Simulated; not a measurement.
## V_Sr (−1) in a 54-atom cell of SrO (Fm-3m)

Wanted: the geometry of V_Sr at charge −1 in SrO (Fm-3m), and the states that it brings. We take a cell of 54 host atoms with 1 Sr taken out.

Main program and level: unnamed code; plane-wave PAW DFT, r2SCAN; relaxation and single points of a defect supercell at fixed charge in a uniform background.

## Step 1: The starting structure

The cell holds 53 atoms: 26 Sr and 27 O. Its edges and angles: a = 10.947 Å, b = 10.947 Å, c = 10.947 Å, α = 60.0°, β = 60.0°, γ = 60.0°. It derives from SrO (space group Fm-3m). Nearest the centre at fractional (0.500, 0.500, 0.500): O29 at 2.58 Å, O45 at 2.58 Å, O35 at 2.58 Å, O51 at 2.58 Å, O47 at 2.58 Å, O33 at 2.58 Å, Sr9 at 3.65 Å, Sr11 at 3.65 Å. The cell carries charge −1.

The host's dielectric constants go in as inputs: 3.86 for the electrons alone, 21.43 with the ions, computed on the host (DFPT, PBEsol, on the r2SCAN cell), and a cell off the functional's own equilibrium shifts the ionic part.

The cell's shortest repeat is 10.9 Å.

The total moment is held at 1 μB.

## Step 2: Geometry, r2SCAN

Random displacements of about 0.05 Å break the site symmetry at the start, so that the relaxation can reach a distorted minimum if there is one. Forces are taken at one point at (¼, ¼, ¼). The cell holds 1 electron more than the neutral one, with a uniform background that keeps it neutral on the whole. The electron count is odd, so at least one spin is unpaired; this run locks the moment at 1 μB.

File qm1_M1.relax/input.yaml:

```yaml
crystal:
  lattice:
    - [0.0, 7.74040792, 7.74040792]
    - [7.74040792, 0.0, 7.74040792]
    - [7.74040792, 7.74040792, 0.0]
  atoms:
    - { symbol: Sr, position: [0.16666667, 0.16666667, 0.16666667] }
    - { symbol: O, position: [0.0, 0.0, 0.0] }
    - { symbol: Sr, position: [0.16666667, 0.16666667, 0.5] }
    - { symbol: O, position: [0.0, 0.0, 0.33333333] }
    - { symbol: Sr, position: [0.16666667, 0.16666667, 0.83333333] }
    - { symbol: O, position: [0.0, 0.0, 0.66666667] }
    - { symbol: Sr, position: [0.16666667, 0.5, 0.16666667] }
    - { symbol: O, position: [0.0, 0.33333333, 0.0] }
    - { symbol: Sr, position: [0.16666667, 0.5, 0.5] }
    - { symbol: O, position: [0.0, 0.33333333, 0.33333333] }
    - { symbol: Sr, position: [0.16666667, 0.5, 0.83333333] }
    - { symbol: O, position: [0.0, 0.33333333, 0.66666667] }
    - { symbol: Sr, position: [0.16666667, 0.83333333, 0.16666667] }
    - { symbol: O, position: [0.0, 0.66666667, 0.0] }
    - { symbol: Sr, position: [0.16666667, 0.83333333, 0.5] }
    - { symbol: O, position: [0.0, 0.66666667, 0.33333333] }
    - { symbol: Sr, position: [0.16666667, 0.83333333, 0.83333333] }
    - { symbol: O, position: [0.0, 0.66666667, 0.66666667] }
    - { symbol: Sr, position: [0.5, 0.16666667, 0.16666667] }
    - { symbol: O, position: [0.33333333, 0.0, 0.0] }
    - { symbol: Sr, position: [0.5, 0.16666667, 0.5] }
    - { symbol: O, position: [0.33333333, 0.0, 0.33333333] }
    - { symbol: Sr, position: [0.5, 0.16666667, 0.83333333] }
    - { symbol: O, position: [0.33333333, 0.0, 0.66666667] }
    - { symbol: Sr, position: [0.5, 0.5, 0.16666667] }
    - { symbol: O, position: [0.33333333, 0.33333333, 0.0] }
    - { symbol: O, position: [0.33333333, 0.33333333, 0.33333333] }
    - { symbol: Sr, position: [0.5, 0.5, 0.83333333] }
    - { symbol: O, position: [0.33333333, 0.33333333, 0.66666667] }
    - { symbol: Sr, position: [0.5, 0.83333333, 0.16666667] }
    - { symbol: O, position: [0.33333333, 0.66666667, 0.0] }
    - { symbol: Sr, position: [0.5, 0.83333333, 0.5] }
    - { symbol: O, position: [0.33333333, 0.66666667, 0.33333333] }
    - { symbol: Sr, position: [0.5, 0.83333333, 0.83333333] }
    - { symbol: O, position: [0.33333333, 0.66666667, 0.66666667] }
    - { symbol: Sr, position: [0.83333333, 0.16666667, 0.16666667] }
    - { symbol: O, position: [0.66666667, 0.0, 0.0] }
    - { symbol: Sr, position: [0.83333333, 0.16666667, 0.5] }
    - { symbol: O, position: [0.66666667, 0.0, 0.33333333] }
    - { symbol: Sr, position: [0.83333333, 0.16666667, 0.83333333] }
    - { symbol: O, position: [0.66666667, 0.0, 0.66666667] }
    - { symbol: Sr, position: [0.83333333, 0.5, 0.16666667] }
    - { symbol: O, position: [0.66666667, 0.33333333, 0.0] }
    - { symbol: Sr, position: [0.83333333, 0.5, 0.5] }
    - { symbol: O, position: [0.66666667, 0.33333333, 0.33333333] }
    - { symbol: Sr, position: [0.83333333, 0.5, 0.83333333] }
    - { symbol: O, position: [0.66666667, 0.33333333, 0.66666667] }
    - { symbol: Sr, position: [0.83333333, 0.83333333, 0.16666667] }
    - { symbol: O, position: [0.66666667, 0.66666667, 0.0] }
    - { symbol: Sr, position: [0.83333333, 0.83333333, 0.5] }
    - { symbol: O, position: [0.66666667, 0.66666667, 0.33333333] }
    - { symbol: Sr, position: [0.83333333, 0.83333333, 0.83333333] }
    - { symbol: O, position: [0.66666667, 0.66666667, 0.66666667] }
  host:
    repeats: [3, 3, 3]
    atoms:
      - { symbol: Sr, position: [0.5, 0.5, 0.5] }
      - { symbol: O, position: [0.0, 0.0, 0.0] }
total_charge: -1
basis:
  ecutwfc: 500
  xc_grid: 2
hamiltonian:
  xc: r2scan
  pseudopotentials: { kind: paw, paw: { folder: soft_1 } }
kpoints:
  mp_grid: { grid: [1, 1, 1], shift: [0.25, 0.25, 0.25] }
magnetization:
  spin_polarized: true
  initial_magnetization: 1
  spin_locking: { lock_magnetization: hard }
scf:
  occupations: { method: fixed }
  max_iter: 80
output:
  forces: true
  charged_corrections:
    epsilon: 3.86
    static_epsilon: 21.43
    defect_position: [0.5, 0.5, 0.5]
relax:
  f_tol: 0.02
  max_steps: 80
  random_displacement: { amplitude: 0.05, seed: 8221 }
checkpoint:
  write: "../qm1_M1.relax.run"
  compress: false
  write_wavefunctions: true
  write_every: 100000
```

Started as:

```sh
$ dft run input.yaml --threads 4 --pin off --max-ram 15073MiB --backend cpu --events-out ev --progress --plain --runs-dir out
```

Numbers of over 12 decimals in the logs are rounded to 6 here.

Log:

```text
[... repeated set-up lines and file paths are left out, and long positions are rounded to six places ...]
Warning: This run holds its total moment fixed (magnetization.spin_locking.lock_magnetization: hard) and mixes its density by anderson or broyden (scf.mixing.algorithm, typed or taken by auto). [...]
Engine: dft, aarch64-unknown-linux-gnu
Pseudopotentials: kind: paw
Pseudopotential: Sr, paw, valence charge 10, recommended cutoff 500 eV (meta_gga), soft_1/Sr.paw
Pseudopotential: O, paw, valence charge 6, recommended cutoff 500 eV (meta_gga), soft_1/O.paw
Functional definition: r2SCAN
  parameter k0 = 0.174
  parameter k1 = 0.065
  parameter a1 = 4.9479
  exchange = r2scan_x(k0 = k0, k1 = k1, a1 = a1)
  correlation = r2scan_c
Crystal: 53 atoms, lattice volume = 927.516 Å³
Basis set: ecut = 500 eV, 23505 PW (Γ), exchange–correlation on 160×160×160 points (8 copies of the dense FFT grid, shifted against one another)
Bands: 265, of which v1, the nominal top of the filled ones, is band 212 counted from 1 (211 counted from 0)
Symmetry: 1 space group operations
k-points: 1
Non-local potential: Sr, projectors of the file, l = 0: 3, l = 1: 2, l = 2: 2
Non-local potential: O, projectors of the file, l = 0: 2, l = 1: 2, l = 2: 1
PAW form: soft (Blöchl's): semilocal exchange-correlation on the pseudo side does not see the compensation charge
PAW frozen core: Sr, regenerated for the run's functional (the file was generated under x = pbe(κ = 0.804, μ = 0.219515), c = pbe(β = 0.066725))
PAW frozen core: O, regenerated for the run's functional (the file was generated under x = pbe(κ = 0.804, μ = 0.219515), c = pbe(β = 0.066725))
PAW one-centre angular grid: Sr, 302 points (default); XC on 160 Gauss nodes
PAW one-centre angular grid: O, 302 points (default); XC on 160 Gauss nodes
Initial density: superposition of atomic densities (chi_scale 0.1, normalization cell, long waves kept (reshape's long-wave potential 0.27 eV rms))
Starting moments: Σ|m| = 1 μB on 53 of 53 sites
Initial wavefunctions: pseudopotential atomic-orbital guess
Functional: x = r2scan, c = r2scan; τ floored in thin density (d = 2e-4 eV/Å³)
SCF iter   1: F=—  HF=-107861.002217 eV  |F-HF|=—  |Δ(HF+E_count)|=         —  Δρ=4.19e-2 (↑3.88e-2 ↓4.19e-2)  dr2=5.33e1  dr2_τ=5.23e-1  dr2_m=2.01e-1  M=1.000 μB ∫|m|=1.104 μB  β_m=1.20  ethr=3.10e-3  ⟨swp⟩=19.0  Hψ=3090  notcnv=0  defer=100
preconditioner: auto → Resta (q_TF=auto, 2.394 Å⁻¹)  ε∞=3.2  [insulator: Δε(μ)=0.128 eV  Ē_g=15.950 eV  n_scr=180 (ndim 8)  ℏωp=23.5 eV  f_vac=0.002  ε∞_Penn≈3.2]
spin=Collinear: Resta preconditioning applied to the charge; magnetization (m = ρ↑ − ρ↓) channel mixes plain (no charge-response kernel on spin).
SCF iter   2: F=—  HF=-107856.467518 eV  |F-HF|=—  |Δ(HF+E_count)|=    4.53e0  Δρ=1.63e-2 (↑1.56e-2 ↓1.63e-2)  dr2=1.01e1  dr2_τ=2.15e-1  dr2_m=3.25e-2  M=1.000 μB ∫|m|=1.314 μB  β_m=1.20  ethr=3.10e-3  ⟨swp⟩=3.5  Hψ=864  notcnv=0  defer=100  κ⁻¹=1.0e0(r=1)
SCF iter   3: F=—  HF=-107856.861059 eV  |F-HF|=—  |Δ(HF+E_count)|=   3.94e-1  Δρ=1.66e-2 (↑1.03e-2 ↓1.66e-2)  dr2=6.86e0  dr2_τ=7.73e-2  dr2_m=3.92e-1  M=1.000 μB ∫|m|=1.319 μB  β_m=1.20  ethr=2.40e-3  ⟨swp⟩=2.0  Hψ=573  notcnv=0  defer=100  κ⁻¹=1.3e-1(r=2)
SCF iter   4: F=—  HF=-107857.350984 eV  |F-HF|=—  |Δ(HF+E_count)|=   4.90e-1  Δρ=1.16e-2 (↑8.58e-3 ↓1.16e-2)  dr2=3.89e0  dr2_τ=4.66e-2  dr2_m=1.79e-1  M=1.000 μB ∫|m|=1.258 μB  β_m=1.20  ethr=1.62e-3  ⟨swp⟩=2.0  Hψ=476  notcnv=0  defer=100  κ⁻¹=4.3e-2(r=3)
SCF iter   5: F=—  HF=-107858.031419 eV  |F-HF|=—  |Δ(HF+E_count)|=   6.80e-1  Δρ=9.98e-3 (↑4.88e-3 ↓9.98e-3)  dr2=1.84e0  dr2_τ=3.21e-2  dr2_m=1.93e-1  M=1.000 μB ∫|m|=1.280 μB  β_m=1.20  ethr=9.19e-4  ⟨swp⟩=3.0  Hψ=742  notcnv=0  defer=102  κ⁻¹=4.0e-2(r=4)
SCF iter   6: F=—  HF=-107858.209480 eV  |F-HF|=—  |Δ(HF+E_count)|=   1.78e-1  Δρ=8.99e-3 (↑2.52e-3 ↓8.99e-3)  dr2=1.23e0  dr2_τ=1.93e-2  dr2_m=1.60e-1  M=1.000 μB ∫|m|=1.280 μB  β_m=1.20  ethr=4.36e-4  ⟨swp⟩=3.0  Hψ=619  notcnv=0  defer=102  κ⁻¹=1.2e-2(r=5)
SCF iter   7: F=—  HF=-107858.222497 eV  |F-HF|=—  |Δ(HF+E_count)|=   1.30e-2  Δρ=7.98e-3 (↑1.98e-3 ↓7.98e-3)  dr2=8.59e-1  dr2_τ=1.62e-2  dr2_m=1.33e-1  M=1.000 μB ∫|m|=1.272 μB  β_m=1.20  ethr=2.90e-4  ⟨swp⟩=3.0  Hψ=685  notcnv=0  defer=103  κ⁻¹=5.3e-3(r=6)
SCF iter   8: F=—  HF=-107858.219222 eV  |F-HF|=—  |Δ(HF+E_count)|=   3.28e-3  Δρ=6.81e-3 (↑1.31e-3 ↓6.81e-3)  dr2=6.47e-1  dr2_τ=1.02e-2  dr2_m=9.42e-2  M=1.000 μB ∫|m|=1.251 μB  β_m=1.20  ethr=2.03e-4  ⟨swp⟩=3.0  Hψ=669  notcnv=0  defer=103  κ⁻¹=1.4e-3(r=7)
SCF iter   9: F=—  HF=-107858.206920 eV  |F-HF|=—  |Δ(HF+E_count)|=   1.23e-2  Δρ=4.29e-3 (↑1.19e-3 ↓4.29e-3)  dr2=2.75e-1  dr2_τ=3.88e-3  dr2_m=3.71e-2  M=1.000 μB ∫|m|=1.247 μB  β_m=1.20  ethr=1.53e-4  ⟨swp⟩=1.5  Hψ=433  notcnv=0  defer=102  κ⁻¹=8.9e-4(r=8)
SCF iter  10: F=—  HF=-107858.211842 eV  |F-HF|=—  |Δ(HF+E_count)|=   4.92e-3  Δρ=6.92e-3 (↑1.02e-3 ↓6.92e-3)  dr2=6.55e-1  dr2_τ=1.04e-2  dr2_m=9.90e-2  M=1.000 μB ∫|m|=1.267 μB  β_m=1.20  ethr=6.50e-5  ⟨swp⟩=3.0  Hψ=456  notcnv=0  defer=103  κ⁻¹=2.9e-3(r=8)
SCF iter  11: F=—  HF=-107858.208703 eV  |F-HF|=—  |Δ(HF+E_count)|=   3.14e-3  Δρ=5.35e-3 (↑9.83e-4 ↓5.35e-3)  dr2=4.07e-1  dr2_τ=6.14e-3  dr2_m=5.76e-2  M=1.000 μB ∫|m|=1.244 μB  β_m=1.20  ethr=6.50e-5  ⟨swp⟩=1.0  Hψ=432  notcnv=0  defer=102  κ⁻¹=2.4e-4(r=8)
SCF iter  12: F=—  HF=-107858.234808 eV  |F-HF|=—  |Δ(HF+E_count)|=   2.61e-2  Δρ=7.48e-3 (↑5.75e-4 ↓7.48e-3)  dr2=7.65e-1  dr2_τ=1.17e-2  dr2_m=1.15e-1  M=1.000 μB ∫|m|=1.264 μB  β_m=1.20  ethr=6.50e-5  ⟨swp⟩=3.0  Hψ=543  notcnv=0  defer=103  κ⁻¹=8.0e-5(r=8)
SCF iter  13: F=—  HF=-107858.214259 eV  |F-HF|=—  |Δ(HF+E_count)|=   2.05e-2  Δρ=3.77e-3 (↑4.64e-4 ↓3.77e-3)  dr2=2.01e-1  dr2_τ=2.99e-3  dr2_m=2.96e-2  M=1.000 μB ∫|m|=1.231 μB  β_m=1.20  ethr=6.50e-5  ⟨swp⟩=2.0  Hψ=518  notcnv=0  defer=103  κ⁻¹=8.0e-5(r=8)
SCF iter  14: F=—  HF=-107858.220280 eV  |F-HF|=—  |Δ(HF+E_count)|=   6.02e-3  Δρ=8.45e-3 (↑2.15e-4 ↓8.45e-3)  dr2=9.53e-1  dr2_τ=1.45e-2  dr2_m=1.52e-1  M=1.000 μB ∫|m|=1.269 μB  β_m=1.20  ethr=4.75e-5  ⟨swp⟩=2.0  Hψ=440  notcnv=0  defer=103  κ⁻¹=9.3e-5(r=8)
SCF iter  15: F=—  HF=-107858.215330 eV  |F-HF|=—  |Δ(HF+E_count)|=   4.95e-3  Δρ=1.97e-3 (↑2.05e-4 ↓1.97e-3)  dr2=5.12e-2  dr2_τ=7.98e-4  dr2_m=8.57e-3  M=1.000 μB ∫|m|=1.222 μB  β_m=1.20  ethr=4.75e-5  ⟨swp⟩=2.0  Hψ=440  notcnv=0  defer=103  κ⁻¹=8.7e-5(r=8)
[...]
SCF iter  16: F=—  HF=-107860.160326 eV  |F-HF|=—  |Δ(HF+E_count)|=   1.90e-8  Δρ=4.71e-6 (↑1.21e-6 ↓4.71e-6)  dr2=2.91e-7  dr2_τ=4.48e-9  dr2_m=4.63e-8  M=1.000 μB ∫|m|=1.225 μB  β_m=1.20  ethr=3.51e-10  ⟨swp⟩=1.0  Hψ=434  notcnv=0  defer=96  κ⁻¹=3.1e-6(r=8)
SCF iter  17: F=—  HF=-107860.160326 eV  |F-HF|=—  |Δ(HF+E_count)|=   1.32e-8  Δρ=4.29e-6 (↑5.66e-7 ↓4.29e-6)  dr2=2.34e-7  dr2_τ=3.47e-9  dr2_m=3.82e-8  M=1.000 μB ∫|m|=1.225 μB  β_m=1.20  ethr=6.88e-11  ⟨swp⟩=1.5  Hψ=435  notcnv=0  defer=96  κ⁻¹=1.3e-6(r=8)
SCF iter  18: F=—  HF=-107860.160326 eV  |F-HF|=—  |Δ(HF+E_count)|=  3.35e-10  Δρ=1.11e-6 (↑4.33e-7 ↓1.11e-6)  dr2=1.79e-8  dr2_τ=2.69e-10  dr2_m=2.48e-9  M=1.000 μB ∫|m|=1.225 μB  β_m=1.20  ethr=2.36e-11  ⟨swp⟩=2.0  Hψ=1120  notcnv=0  κ⁻¹=1.9e-6(r=8)
SCF iter  19: F=—  HF=-107860.160326 eV  |F-HF|=—  |Δ(HF+E_count)|=   1.32e-9  Δρ=5.95e-7 (↑2.39e-7 ↓5.95e-7)  dr2=5.81e-9  dr2_τ=8.95e-11  dr2_m=6.98e-10  M=1.000 μB ∫|m|=1.225 μB  β_m=1.20  ethr=4.22e-12  ⟨swp⟩=2.5  Hψ=921  notcnv=0  κ⁻¹=6.5e-7(r=8)
SCF iter  20: F=—  HF=-107860.160326 eV  |F-HF|=—  |Δ(HF+E_count)|=   1.11e-9  Δρ=1.68e-6 (↑9.45e-8 ↓1.68e-6)  dr2=3.46e-8  dr2_τ=5.23e-10  dr2_m=5.94e-9  M=1.000 μB ∫|m|=1.225 μB  β_m=1.20  ethr=1.37e-12  ⟨swp⟩=2.5  Hψ=973  notcnv=0  κ⁻¹=3.8e-7(r=8)
SCF iter  21: F=-107860.160326 eV  HF=-107860.160326 eV  |F-HF|=1.46e-10  |Δ(HF+E_count)|=  1.16e-10  Δρ=1.64e-7 (↑6.12e-8 ↓1.64e-7)  dr2=4.39e-10  dr2_τ=5.78e-12  dr2_m=4.55e-11  M=1.000 μB ∫|m|=1.225 μB  ethr=1.37e-12  ⟨swp⟩=2.0  Hψ=794  notcnv=0
SCF 5 converged in 21 iterations: F = -107860.160326 eV  dr2 = 4.39e-10
relax step   5: F+E_penalty+E_count = -107860.16032633 eV  Δ(F+E_penalty+E_count) = -5.340e-4 eV  max|allowed force component| = 1.711e-2 eV/Å  Δτ_max = 0.0081 Å  (21 SCF iters, accepted)
NSCF: frozen V_eff on 1 k-points
the band table was solved once a step of the walk had ended and its energy, with any forces and stress, was formed, with the checks that follow a solve (2793 applications of the Hamiltonian). They found nothing against the state; [...]
iter 1 solved again at ethr=1.00e-12 eV; its pass at ethr=3.10e-3 eV (dr2=4.46e-10 eV) is discarded
SCF iter   1: F=—  HF=-107860.160326 eV  |F-HF|=—  |Δ(HF+E_count)|=         —  Δρ=1.65e-7 (↑6.24e-8 ↓1.65e-7)  dr2=4.38e-10  dr2_τ=5.73e-12  dr2_m=4.67e-11  M=1.000 μB ∫|m|=1.225 μB  β_m=1.20  ethr=1.00e-12  ⟨swp⟩=2.0  Hψ=1893  notcnv=0
SCF iter   2: F=-107860.160326 eV  HF=-107860.160326 eV  |F-HF|=7.28e-11  |Δ(HF+E_count)|=  5.82e-11  Δρ=2.10e-7 (↑7.75e-8 ↓2.10e-7)  dr2=3.68e-10  dr2_τ=1.28e-11  dr2_m=1.48e-10  M=1.000 μB ∫|m|=1.225 μB  ethr=1.00e-12  ⟨swp⟩=1.5  Hψ=539  notcnv=0
SCF 6 converged in 2 iterations: F = -107860.160326 eV  dr2 = 3.68e-10
NSCF: frozen V_eff on 1 k-points
the band table was solved once a step of the walk had ended and its energy, with any forces and stress, was formed, with the checks that follow a solve (1856 applications of the Hamiltonian). They found nothing against the state; [...]
SCF converged after 2 iterations
Stability not checked: this state was not tested for a lower state beside it, because the mixer in use, unlike msr1, does not test its closes by its own steps (another_mixer; see scf.mixing.algorithm and scf.lower_state_search)
Magnetization: 1.0000 μB (212.0000 up, 211.0000 down)
Absolute magnetization: 1.2233 μB (∫|ρ↑−ρ↓|, with the PAW one-centre terms)
Spin contamination: 0.0042 ħ² per cell (⟨S²⟩ above its minimum at these occupations)
Per-site moments (μB) at R_I (Å): [(-0.000213743, 1.062357), (0.138078, 1.056611), (-0.000246776, 1.062973), [... 50 left out ...]
Free energy (F): -107860.160326 eV
Harris-Foulkes:  -107860.160326 eV  (|F-HF|=7.28e-11)
Internal energy: -107860.160326 eV  (E = F + TS)
E sigma→0 (E₀):  -107860.160326 eV
Fermi energy:    7.178715 (↑ 6.983317, ↓ 7.178715) eV
--- Per-component energies (eV) ---
  E_band       = -2021.506473
  E_kinetic    = 10724.329355
  E_local      = -24497.261180  (includes V_loc(G=0)·N_el)
  E_nonlocal   = 7446.473128
  E_hartree    = 6751.579905
  E_xc         = -6267.548986
  E_vxc        = -7283.869719  (∫ρ·V_xc dr)
  E_paw        = -74948.256893  (= ΣΔE_a)
  E_vpaw       = -2333.711949  (= ΣTr[D̂ρ^β])
  E_aug_tail   = 0.007294  (compensation charges beyond the density's cutoff)
  E_vtau       = 419.366592  (kinetic-family band-sum trace: ∫τ·v_τ [+ j·A + Jᵃ·Aᵃ] dr)
  E_ewald      = -27064.823597
  E_core_change = -4.659352  (= ΣΔE_core)
  E_smearing   = -0.000000  (= −TS)
  E_closure    = 0.000000  (closes the sum)
  E_deformation_potential = -17.999745  (in the stress; not in F)
  Σ components = -107860.160326   (vs F -107860.160326, Δ=0.00e0)
--- Forces (eV/Å), atoms counted from 1 ---
  atom   1  Sr    -0.00074230     0.00071067    -0.00573912
  atom   2  O     -0.00180337     0.00179016     0.00077047
  [... 6 atoms left out ...]
  atom   9  Sr     0.00237384    -0.00776696     0.00638149
  [... 1 atom left out ...]
  atom  11  Sr    -0.01208832    -0.00058741    -0.01715515
  [... 3 atoms left out ...]
  atom  15  Sr    -0.00171358     0.00238760     0.00358435
  [... 5 atoms left out ...]
  atom  21  Sr     0.00217787    -0.00148080    -0.00473577
  [... 7 atoms left out ...]
  atom  29  O      0.00276188    -0.00204863     0.00360232
  [... 3 atoms left out ...]
  atom  33  O      0.00147637     0.00156640    -0.00111655
  [... 1 atom left out ...]
  atom  35  O     -0.00085544    -0.00173131     0.00396034
  [... 9 atoms left out ...]
  atom  45  O      0.00116451    -0.00155292     0.00260866
  [... 1 atom left out ...]
  atom  47  O      0.00136892    -0.00333512    -0.00460454
  [... 3 atoms left out ...]
  atom  51  O     -0.00423670    -0.00035495     0.00050317
  [... 2 atoms left out ...]
  max |Σ_I F_I| component: 1.79e-2 eV/Å
--- Charged-cell corrections in eV (Makov–Payne, q = -1.000 e, ε = 21.430) ---
  F (periodic)     = -107860.160326  (uncorrected; the corrections below are reported, never added to it)
  E_corr1          = +0.099502  (monopole, q²α_M/2εL)
  F Makov-Payne    = -107860.060824  (F + E_corr1; no measured alignment; for a localised charge, not one spread in a band: unchecked)
  no potential alignment in this run, which stands beside a crystal: run the host's input off dft write-host-input, and read the two finished runs by dft place-levels (neither reads a slab, a wire or a sheet, whose cell leaves a vacuum)
--- Band table (eV) ---
  k-point 0 ↑: bands = ["-26.3175", "-26.2754", "-26.2462", "-26.2448", [... 257 left out ...] "15.0729", "15.1707", "15.1731", "15.2185"]
  k-point 0 ↓: bands = ["-26.3183", "-26.2760", "-26.2471", "-26.2457", [... 257 left out ...] "15.0807", "15.1796", "15.1804", "15.2240"]
--- Relaxed structure (5 steps of the walk, 5 accepted, 0 SCFs on fresh bases) ---
  F+E_penalty+E_count = -107860.16032633 eV   max|allowed force component| = 1.711e-2 eV/Å
  atoms:
    - { symbol: Sr, position: [0.166702, 0.166343, 0.166951] }
    - { symbol: O, position: [0.000132, -6.944803725102364e-5, 0.000703] }
    [... 6 atoms left out ...]
    - { symbol: Sr, position: [0.172695, 0.499482, 0.500992] }
    [... 1 atom left out ...]
    - { symbol: Sr, position: [0.172977, 0.500124, 0.827948] }
    [... 3 atoms left out ...]
    - { symbol: Sr, position: [0.172253, 0.827857, 0.500703] }
    [... 5 atoms left out ...]
    - { symbol: Sr, position: [0.500349, 0.172259, 0.500595] }
    [... 7 atoms left out ...]
    - { symbol: O, position: [0.320344, 0.318852, 0.681120] }
    [... 3 atoms left out ...]
    - { symbol: O, position: [0.319274, 0.680290, 0.320710] }
    [... 1 atom left out ...]
    - { symbol: O, position: [0.319861, 0.680802, 0.680632] }
    [... 9 atoms left out ...]
    - { symbol: O, position: [0.680694, 0.319899, 0.319782] }
    [... 1 atom left out ...]
    - { symbol: O, position: [0.680271, 0.319410, 0.681619] }
    [... 3 atoms left out ...]
    - { symbol: O, position: [0.681178, 0.679770, 0.320311] }
    [... 2 atoms left out ...]
```

It took 8.3 min on 4 threads of Arm Neoverse V1, shared host; peak memory 3.7 GiB; 33 min of CPU time.

Relaxation path:

```csv
step,energy less that of the first step (eV),largest force component (eV/Å)
1,0.0000,1.7134
2,-1.6961,0.4061
3,-1.9350,0.1157
4,-1.9419,0.0424
5,-1.9424,0.0171
```

The atoms that moved most (Å, from the sites as typed, ahead of the random displacement, the mean shift of all atoms taken out):

```csv
atom,dx,dy,dz,length
O33,0.004,-0.214,-0.004,0.214
O47,0.004,0.214,-0.003,0.214
O29,-0.004,0.004,-0.214,0.214
O35,0.213,-0.004,0.004,0.213
O45,-0.213,-0.004,0.004,0.213
O51,-0.004,0.004,0.213,0.213
Sr11,-0.045,0.000,0.049,0.066
Sr30,0.000,0.047,-0.045,0.065
```

The largest force component ends at 0.0171 eV/Å, within the tolerance of 0.02 eV/Å. The energy fell by 1.94 eV, counted from the randomly displaced start.

Neighbours of the ideal centre at the end:

```csv
atom,distance (Å)
O33,2.787
O45,2.789
O29,2.793
O51,2.794
O35,2.798
O47,2.801
Sr30,3.580
Sr9,3.580
Sr25,3.581
Sr21,3.582
Sr11,3.585
Sr42,3.586
Sr15,3.588
Sr32,3.589
Sr38,3.590
Sr44,3.593
```

[end of part 1 of 2]

[Logs are printed without paths, hosts, clocks, repeated set-up lines and the standing remarks that a program may print on its own settings, such as how far it seeks lower states.]

[Hosts, paths, dates, database ids (printed as entryN), source tags and the programs' standing remarks are cut or masked in the printed files.]

[A defect's name tells the site on which it was built; relaxed atoms can leave that site.]

[For some hosts the program warned that the k-mesh of the response run may be too coarse for force constants and the static dielectric constant; such warnings are not shown here.]
